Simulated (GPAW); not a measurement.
**Mn2CuN2: what the settings do to the optical spectrum**

How far do the settings move the optical read-outs of Mn2CuN2?

Main program and level: GPAW 26.7.0; DFT, revPBE, plane-wave PAW (GPAW data sets), scalar-relativistic, RPA, optical limit.

## Step 1: The structure

It takes space group C2/m (No. 12, monoclinic). Conventional cell: a = 5.596 Å, b = 3.216 Å, c = 6.371 Å, α = 90.00°, β = 107.16°, γ = 90.00°. Nearest to Cu lie 2 N at 1.90 Å. Nearest to Mn lie 4 N at 1.88 to 2.00 Å. N has 4 Mn at 1.88 to 2.00 Å and 1 Cu at 1.90 Å nearest. Farther neighbours and most contacts between anions are not listed.

Structure file:

```cif
data_structure
_symmetry_space_group_name_H-M 'P 1'
_symmetry_Int_Tables_number 1
_cell_length_a 3.2271
_cell_length_b 3.2271
_cell_length_c 6.3714
_cell_angle_alpha 104.826
_cell_angle_beta 104.826
_cell_angle_gamma 59.763
_cell_volume 54.77
loop_
_atom_site_label
_atom_site_type_symbol
_atom_site_fract_x
_atom_site_fract_y
_atom_site_fract_z
_atom_site_occupancy
Cu1 Cu 0.50000 0.50000 0.50000 1
Mn2 Mn 0.28644 0.28644 0.85961 1
Mn3 Mn 0.71356 0.71356 0.14039 1
N4 N 0.39694 0.39694 0.18774 1
N5 N 0.60306 0.60306 0.81226 1
```

## Step 2: Ground state

First the ground state: is it a metal or has it a gap?

This step: DFT, revPBE, plane-wave PAW (GPAW data sets), scalar-relativistic, ground state (GPAW 26.7.0).

gs.py

```python
from ase import Atoms
from ase.dft.bandgap import bandgap
from gpaw import GPAW, PW, FermiDirac

atoms = Atoms(['Cu', 'Mn', 'Mn', 'N', 'N'],
              cell=[[2.79807484, -1.60775169, 0.00000000],
                    [2.79807484, 1.60775169, 0.00000000],
                    [-1.88035678, 0.00000000, 6.08763687]],
              scaled_positions=[[0.50000000, 0.50000000, 0.50000000],
                                [0.28644050, 0.28644050, 0.85960900],
                                [0.71355950, 0.71355950, 0.14039100],
                                [0.39693750, 0.39693750, 0.18773800],
                                [0.60306250, 0.60306250, 0.81226200]],
              pbc=[True, True, True])
atoms.set_initial_magnetic_moments([0.6, 4.0, 4.0, 0.0, 0.0])
atoms.calc = GPAW(mode=PW(500), xc='revPBE', kpts={'size': (8, 8, 4), 'gamma': True},
                  occupations=FermiDirac(0.05), maxiter=150, txt='gs.txt')
print('energy (eV)', atoms.get_potential_energy())
print('Fermi level (eV)', atoms.calc.get_fermi_level())
print('valence electrons', atoms.calc.get_number_of_electrons())
print('gap (eV)', bandgap(atoms.calc, output=None)[0])
print('direct gap (eV)', bandgap(atoms.calc, direct=True, output=None)[0])
print('moments', atoms.get_magnetic_moments().round(3).tolist())
atoms.calc.write('gs.gpw')
```

On the command line:

```bash
$ OMP_NUM_THREADS=1 python gs.py
```

Numbers of over 12 decimals in the logs are rounded to 6 here.

What it wrote:

```text
__  _  _
 | _ |_)|_||  |
 |__||  | ||/\| - 26.7.0

Versions:
  Python: 3.12.14
  ASE:    3.29.0
  Numpy:  2.5.5
  Scipy:  1.18.1
  Libxc:  7.0.0

Input parameters:
  mode=PW(ecut=500.0),
  kpts=MonkhorstPack(size=(8, 8, 4), gamma=True),
  maxiter=150,
  occupations=Occupations(name='fermi-dirac', width=0.05, fixmagmom=False),
  xc=XC(name='revPBE')

Diagonalizing LCAO Hamiltonian
Converting LCAO to pw mode

       Mn
[...]
|         32 |        13.736 |     0.000 |        14.102 |     0.000 |
|        ... |               |           |               |           |
|         39 |        21.533 |     0.000 |        21.954 |     0.000 |

No gap
No difference between direct/indirect transitions

--- standard output ---
energy (eV) -36.720580
Fermi level (eV) 8.474693
valence electrons 51.0
gap (eV) 0.0
direct gap (eV) 0.0
moments [0.032, 1.501, 1.501, -0.039, -0.039]
[key lines of the parts left out:]
Converged in 18 steps
Free energy:     -36.732845
dipole moment: (-0.000000, -0.000000, -0.000000)  # |e|*Ang
```

Wall time 5.1 min (1 thread of Arm Neoverse V2, shared host); peak memory 0.33 GiB.

This step gave:

| Quantity | Value |
| --- | --- |
| energy | -36.72 eV |
| Fermi energy | 8.475 eV |
| electrons | 51 |
| site moments | 0.032, 1.501, 1.501, -0.039, -0.039 μB |

There are states at the Fermi level within the smearing, so the occupations stay smeared and the carriers get a Drude term.

## Step 3: Bands for the response

The response needs many more empty bands than the density does.

This step: DFT, revPBE, plane-wave PAW (GPAW data sets), scalar-relativistic, bands at fixed density (GPAW 26.7.0).

nscf.py

```python
from ase.dft.bandgap import bandgap
from gpaw import GPAW, FermiDirac

calc = GPAW('gs.gpw').fixed_density(kpts={'size': (12, 12, 6), 'gamma': True}, nbands=61, convergence={'bands': 55},
                                    occupations=FermiDirac(0.05), txt='nscf.txt')
print('gap (eV)', bandgap(calc, output=None)[0])
print('direct gap (eV)', bandgap(calc, direct=True, output=None)[0])
calc.write('full.gpw', mode='all')
```

On the command line:

```bash
$ OMP_NUM_THREADS=1 python nscf.py
```

What it wrote:

```text
Diagonalizing LCAO Hamiltonian
Converting LCAO to pw mode
convergence criteria:
- Maximum integral of absolute [eigenst]ate change: 4e-08 eV^2 / valence electron
maximum number of iterations: 150

SCF iterations
|iter     |      energy | eigst |  dens |  magmom |
|iter:   1||             | +2.63 |       |  +3.0129|
|iter:   2||             | +1.43 |       |  +3.0129|
|iter:   3||             | +0.07 |       |  +3.0129|
[...]
|iter:   9||             | -6.47 |       |  +3.0129|
|iter:  10||             | -7.35 |       |  +3.0129|
|iter:  11||             | -7.91c|       |  +3.0129|
SCF steps: 11
  __  _  _
 | _ |_)|_||  |
 |__||  | ||/\| - 26.7.0

Versions:
  Python: 3.12.14
  ASE:    3.29.0
  Numpy:  2.5.5
  Scipy:  1.18.1
  Libxc:  7.0.0

Input parameters:
  mode=PW(ecut=500.0),
  convergence={'bands': 55},
  gpts=array([18, 18, 35]),
  kpts=MonkhorstPack(size=(12, 12, 6), gamma=True),
  maxiter=150,
  nbands=61,
  occupations=Occupations(name='fermi-dirac', width=0.05, fixmagmom=False),
  parallel={},
  xc=XC(name='revPBE')

--- standard output ---
gap (eV) 0.0
direct gap (eV) 0.0
```

Elapsed: 15 min, on 1 thread; peak memory 0.98 GiB.

## Step 4: Dielectric function, RPA

Transitions between filled and empty bands, summed over the zone, give the optical response, so mesh, band count and broadening shape it.

The induced potential is part of this response.

This step: DFT, revPBE, plane-wave PAW (GPAW data sets), scalar-relativistic, RPA, optical limit (GPAW 26.7.0).

df.py

```python
from gpaw.response.df import DielectricFunction

df = DielectricFunction('full.gpw', frequencies={'type': 'nonlinear', 'domega0': 0.03, 'omega2': 8},
                        ecut=80,
                        eta=0.05,
                        nbands=55,
                        rate=0.05,
                        txt='df.txt')
for direction in ['x', 'y', 'z']:
    df.get_dielectric_function(xc='RPA', direction=direction, filename=f'df_{direction}.csv')
```

On the command line:

```bash
$ OMP_NUM_THREADS=1 python df.py
```

What it wrote:

```text
Using integrator: PointIntegrator
NonLinearFrequencyDescriptor(from 0.000 to 111.860 eV, 550 points)
Nonperiodic BCs:  [False False False]
Using integrator: PointIntegrator
NonLinearFrequencyDescriptor(from 0.000 to 111.860 eV, 550 points)
Nonperiodic BCs:  [False False False]
Using integrator: PointIntegrator

Calculating chi0 body with:
    Ground state adapter containing:
    Number of spins: 2
    Number of kpoints: 864
    Number of irreducible kpoints: 242
    Number of completely occupied states: 23
    Number of partially occupied states: 30

[...]
Integral kind: spectral function wings

Calculating drude chi0 with:
    Number of frequency points:550
    Plasma frequency decay rate: 0.05 eV

    Ground state adapter containing:
    Number of spins: 2
    Number of kpoints: 864
    Number of irreducible kpoints: 242
    Number of completely occupied states: 23
    Number of partially occupied states: 30

Symmetries of q_c:
    Direct symmetries (Uq -> q): 4
    Indirect symmetries (TUq -> q): 0
In total 4 allowed symmetries.

242 groups of equivalent kpoints. 71.990741% reduction.

Integral kind: intraband
Plasma frequency:
[[3.79+0.j 0.  +0.j 0.17+0.j]
 [0.  +0.j 3.78+0.j 0.  +0.j]
 [0.17+0.j 0.  +0.j 2.13+0.j]]
```

The job ended after 4.9 min (1 thread; peak memory 0.63 GiB).

The Im ε has structure finer than the step of the table below, so its rows give means over 0.5 eV, whole bins alone (the curve runs from 0.305 to 15.0 eV). Peaks (eV: height): E ∥ z 0.75: 38.9, 2.21: 14.1.

Sum at mesh points, not converged in k. The Im ε by photon energy; means over each step:

| photon energy (eV) | E ∥ x | E ∥ y | E ∥ z |
| --- | --- | --- | --- |
| 1.0 | 37.4 | 36.8 | 29.1 |
| 1.5 | 22.5 | 22.4 | 12.2 |
| 2.0 | 16.9 | 17.1 | 10.4 |
| 2.5 | 9.71 | 9.82 | 9.13 |
| 3.0 | 7.02 | 6.98 | 11.0 |
| 3.5 | 6.82 | 6.78 | 11.3 |
| 4.0 | 5.25 | 5.22 | 11.0 |
| 4.5 | 3.78 | 3.79 | 6.33 |
| 5.0 | 3.05 | 3.07 | 4.36 |
| 5.5 | 3.99 | 3.97 | 3.59 |
| 6.0 | 5.40 | 5.38 | 3.49 |
| 6.5 | 5.79 | 5.75 | 3.28 |
| 7.0 | 4.48 | 4.46 | 2.81 |
| 7.5 | 4.13 | 4.15 | 3.71 |
| 8.0 | 4.19 | 4.19 | 4.30 |
| 8.5 | 2.98 | 2.98 | 4.81 |
| 9.0 | 2.47 | 2.47 | 4.55 |
| 9.5 | 1.63 | 1.64 | 3.11 |
| 10.0 | 1.39 | 1.40 | 2.80 |
| 10.5 | 1.43 | 1.43 | 2.18 |
| 11.0 | 1.53 | 1.54 | 2.00 |
| 11.5 | 1.64 | 1.66 | 1.90 |
| 12.0 | 1.61 | 1.58 | 2.08 |
| 12.5 | 1.66 | 1.68 | 1.78 |
| 13.0 | 1.89 | 1.88 | 1.63 |
| 13.5 | 1.65 | 1.63 | 1.48 |
| 14.0 | 1.55 | 1.56 | 1.34 |
| 14.5 | 1.36 | 1.34 | 1.29 |

## Step 5: Fewer bands

Against step 4, at the same geometry, the band count changes.

How many empty bands does the window need?

Changes to df.py since step 4:

```diff
@@ -5,6 +5,6 @@
                         eta=0.05,
-                        nbands=55,
+                        nbands=35,
                         rate=0.05,
                         txt='df.txt')
-for direction in ['x', 'y', 'z']:
+for direction in ['x']:
     df.get_dielectric_function(xc='RPA', direction=direction, filename=f'df_{direction}.csv')
```

On the command line:

```bash
$ OMP_NUM_THREADS=1 python df.py
```

What it wrote:

```text
Using integrator: PointIntegrator
NonLinearFrequencyDescriptor(from 0.000 to 92.916 eV, 534 points)
Nonperiodic BCs:  [False False False]
Using integrator: PointIntegrator
NonLinearFrequencyDescriptor(from 0.000 to 92.916 eV, 534 points)
Nonperiodic BCs:  [False False False]
Using integrator: PointIntegrator

Calculating chi0 body with:
    Ground state adapter containing:
    Number of spins: 2
    Number of kpoints: 864
    Number of irreducible kpoints: 242
    Number of completely occupied states: 23
    Number of partially occupied states: 30

[...]
Integral kind: spectral function wings

Calculating drude chi0 with:
    Number of frequency points:534
    Plasma frequency decay rate: 0.05 eV

    Ground state adapter containing:
    Number of spins: 2
    Number of kpoints: 864
    Number of irreducible kpoints: 242
    Number of completely occupied states: 23
    Number of partially occupied states: 30

Symmetries of q_c:
    Direct symmetries (Uq -> q): 4
    Indirect symmetries (TUq -> q): 0
In total 4 allowed symmetries.

242 groups of equivalent kpoints. 71.990741% reduction.

Integral kind: intraband
Plasma frequency:
[[3.79+0.j 0.  +0.j 0.17+0.j]
 [0.  +0.j 3.78+0.j 0.  +0.j]
 [0.17+0.j 0.  +0.j 2.13+0.j]]
```

It took 2.5 min on 1 thread; peak memory 0.63 GiB.

The runs together. Im ε against photon energy; read off at these points:

| photon energy (eV) | base run | fewer bands |
| --- | --- | --- |
| 0.5 | 83.1 | 83.0 |
| 1.0 | 34.6 | 34.6 |
| 1.5 | 22.9 | 22.9 |
| 2.0 | 17.2 | 17.2 |
| 2.5 | 9.62 | 9.61 |
| 3.0 | 6.52 | 6.54 |
| 3.5 | 6.75 | 6.83 |
| 4.0 | 5.11 | 5.16 |
| 4.5 | 3.89 | 3.93 |
| 5.0 | 3.11 | 3.12 |
| 5.5 | 3.79 | 3.82 |
| 6.0 | 5.51 | 5.55 |
| 6.5 | 6.13 | 6.23 |
| 7.0 | 4.35 | 4.41 |
| 7.5 | 4.20 | 4.24 |
| 8.0 | 4.26 | 4.29 |
| 8.5 | 3.02 | 3.11 |
| 9.0 | 2.57 | 2.61 |
| 9.5 | 1.72 | 1.70 |
| 10.0 | 1.33 | 1.21 |
| 10.5 | 1.45 | 1.30 |
| 11.0 | 1.56 | 1.34 |
| 11.5 | 1.56 | - |
| 12.0 | 1.48 | - |
| 12.5 | 1.71 | - |
| 13.0 | 2.08 | - |
| 13.5 | 1.69 | - |
| 14.0 | 1.55 | - |
| 14.5 | 1.34 | - |

## Step 6: Coarser mesh, 6×6×4

A change of the response mesh tests the sum over the zone.

This step: DFT, revPBE, plane-wave PAW (GPAW data sets), scalar-relativistic, bands at fixed density (GPAW 26.7.0).

Changes to nscf.py since step 3:

```diff
@@ -3,3 +3,3 @@
 
-calc = GPAW('gs.gpw').fixed_density(kpts={'size': (12, 12, 6), 'gamma': True}, nbands=61, convergence={'bands': 55},
+calc = GPAW('gs.gpw').fixed_density(kpts={'size': (6, 6, 4), 'gamma': True}, nbands=61, convergence={'bands': 55},
                                     occupations=FermiDirac(0.05), txt='nscf.txt')
```

On the command line:

```bash
$ OMP_NUM_THREADS=1 python nscf.py
```

What it wrote:

```text
Diagonalizing LCAO Hamiltonian
Converting LCAO to pw mode
convergence criteria:
- Maximum integral of absolute [eigenst]ate change: 4e-08 eV^2 / valence electron
maximum number of iterations: 150

SCF iterations
|iter     |      energy | eigst |  dens |  magmom |
|iter:   1||             | +2.63 |       |  +3.0129|
|iter:   2||             | +1.41 |       |  +3.0129|
|iter:   3||             | +0.07 |       |  +3.0129|
[...]
|iter:   9||             | -6.23 |       |  +3.0129|
|iter:  10||             | -7.13 |       |  +3.0129|
|iter:  11||             | -7.79c|       |  +3.0129|
SCF steps: 11
  __  _  _
 | _ |_)|_||  |
 |__||  | ||/\| - 26.7.0

Versions:
  Python: 3.12.14
  ASE:    3.29.0
  Numpy:  2.5.5
  Scipy:  1.18.1
  Libxc:  7.0.0

Input parameters:
  mode=PW(ecut=500.0),
  convergence={'bands': 55},
  gpts=array([18, 18, 35]),
  kpts=MonkhorstPack(size=(6, 6, 4), gamma=True),
  maxiter=150,
  nbands=61,
  occupations=Occupations(name='fermi-dirac', width=0.05, fixmagmom=False),
  parallel={},
  xc=XC(name='revPBE')

--- standard output ---
gap (eV) 0.0
direct gap (eV) 0.0
```

Wall time 3.1 min (1 thread); peak memory 0.35 GiB.

## Step 7: Dielectric function on the coarser mesh, 6×6×4

The spectrum is a sum over the zone, so the mesh is the first thing to converge.

This step: DFT, revPBE, plane-wave PAW (GPAW data sets), scalar-relativistic, RPA, optical limit (GPAW 26.7.0).

Changes to df.py since step 5:

```diff
@@ -5,3 +5,3 @@
                         eta=0.05,
-                        nbands=35,
+                        nbands=55,
                         rate=0.05,
```

On the command line:

```bash
$ OMP_NUM_THREADS=1 python df.py
```

What it wrote:

```text
Using integrator: PointIntegrator
NonLinearFrequencyDescriptor(from 0.000 to 111.860 eV, 550 points)
Nonperiodic BCs:  [False False False]
Using integrator: PointIntegrator
NonLinearFrequencyDescriptor(from 0.000 to 111.860 eV, 550 points)
Nonperiodic BCs:  [False False False]
Using integrator: PointIntegrator

Calculating chi0 body with:
    Ground state adapter containing:
    Number of spins: 2
    Number of kpoints: 144
    Number of irreducible kpoints: 47
    Number of completely occupied states: 23
    Number of partially occupied states: 30

[...]
Integral kind: spectral function wings

Calculating drude chi0 with:
    Number of frequency points:550
    Plasma frequency decay rate: 0.05 eV

    Ground state adapter containing:
    Number of spins: 2
    Number of kpoints: 144
    Number of irreducible kpoints: 47
    Number of completely occupied states: 23
    Number of partially occupied states: 30

Symmetries of q_c:
    Direct symmetries (Uq -> q): 4
    Indirect symmetries (TUq -> q): 0
In total 4 allowed symmetries.

47 groups of equivalent kpoints. 67.361111% reduction.

Integral kind: intraband
Plasma frequency:
[[4.3 -0.j 0.  +0.j 0.81+0.j]
 [0.  +0.j 4.25-0.j 0.  +0.j]
 [0.81+0.j 0.  +0.j 2.01+0.j]]
```

The job ended after 59 s (1 thread; peak memory 0.56 GiB).

The sum runs over mesh points 0.38 Å⁻¹ apart with no interpolation, so peaks are partly noise of the mesh, and the Drude plasma energy, a sum over the Fermi surface, isn't converged.

The Im ε has structure finer than the step of the table below, so its rows give means over 0.5 eV, whole bins alone (the curve runs from 0.305 to 15.0 eV). Peaks (eV: height): dielectric function on the coarser mesh, 6×6×4 0.52: 70.9.

The runs together. Table of Im ε by photon energy; means over each step:

| photon energy (eV) | base run | dielectric function on the coarser mesh, 6×6×4 |
| --- | --- | --- |
| 1.0 | 37.4 | 38.6 |
| 1.5 | 22.5 | 22.5 |
| 2.0 | 16.9 | 16.1 |
| 2.5 | 9.71 | 10.0 |
| 3.0 | 7.02 | 7.32 |
| 3.5 | 6.82 | 6.29 |
| 4.0 | 5.25 | 5.38 |
| 4.5 | 3.78 | 3.81 |
| 5.0 | 3.05 | 3.10 |
| 5.5 | 3.99 | 3.84 |
| 6.0 | 5.40 | 5.36 |
| 6.5 | 5.79 | 5.94 |
| 7.0 | 4.48 | 4.82 |
| 7.5 | 4.13 | 4.03 |
| 8.0 | 4.19 | 3.92 |
| 8.5 | 2.98 | 3.11 |
| 9.0 | 2.47 | 2.56 |
| 9.5 | 1.63 | 1.52 |
| 10.0 | 1.39 | 1.29 |
| 10.5 | 1.43 | 1.64 |
| 11.0 | 1.53 | 1.45 |
| 11.5 | 1.64 | 1.68 |
| 12.0 | 1.61 | 1.57 |
| 12.5 | 1.66 | 1.41 |
| 13.0 | 1.89 | 1.96 |
| 13.5 | 1.65 | 1.74 |
| 14.0 | 1.55 | 1.64 |
| 14.5 | 1.36 | 1.37 |

## Step 8: Summary of results

**Reading.** The carriers' damping of 0.05 eV is typed, not computed; it shapes the response at the lowest energies. The magnetic state comes from one start and need not be the lowest. In this version of GPAW the matrix elements of the optical limit are incomplete, which can lower ε − 1 by up to a tenth where first-row anions or d states rule, and shift it by more in d metals. GPAW's carrier term has the form −ωp²/(ω + i·rate)², which damps like twice the rate and fails at low energy, so the curves leave the lowest energies out. In the base run the sum runs over mesh points 0.19 Å⁻¹ apart with no interpolation, so peaks are partly noise of the mesh, and the Drude plasma energy, a sum over the Fermi surface, isn't converged.

[Machine, clock and banner lines and Python warnings are left out of the logs.]

[Logs are printed without paths, hosts, clocks, repeated set-up lines and the standing remarks that a program may print on its own settings, such as how far it seeks lower states.]

[Hosts, paths, dates, database ids (printed as entryN), source tags and the programs' standing remarks are cut or masked in the printed files.]
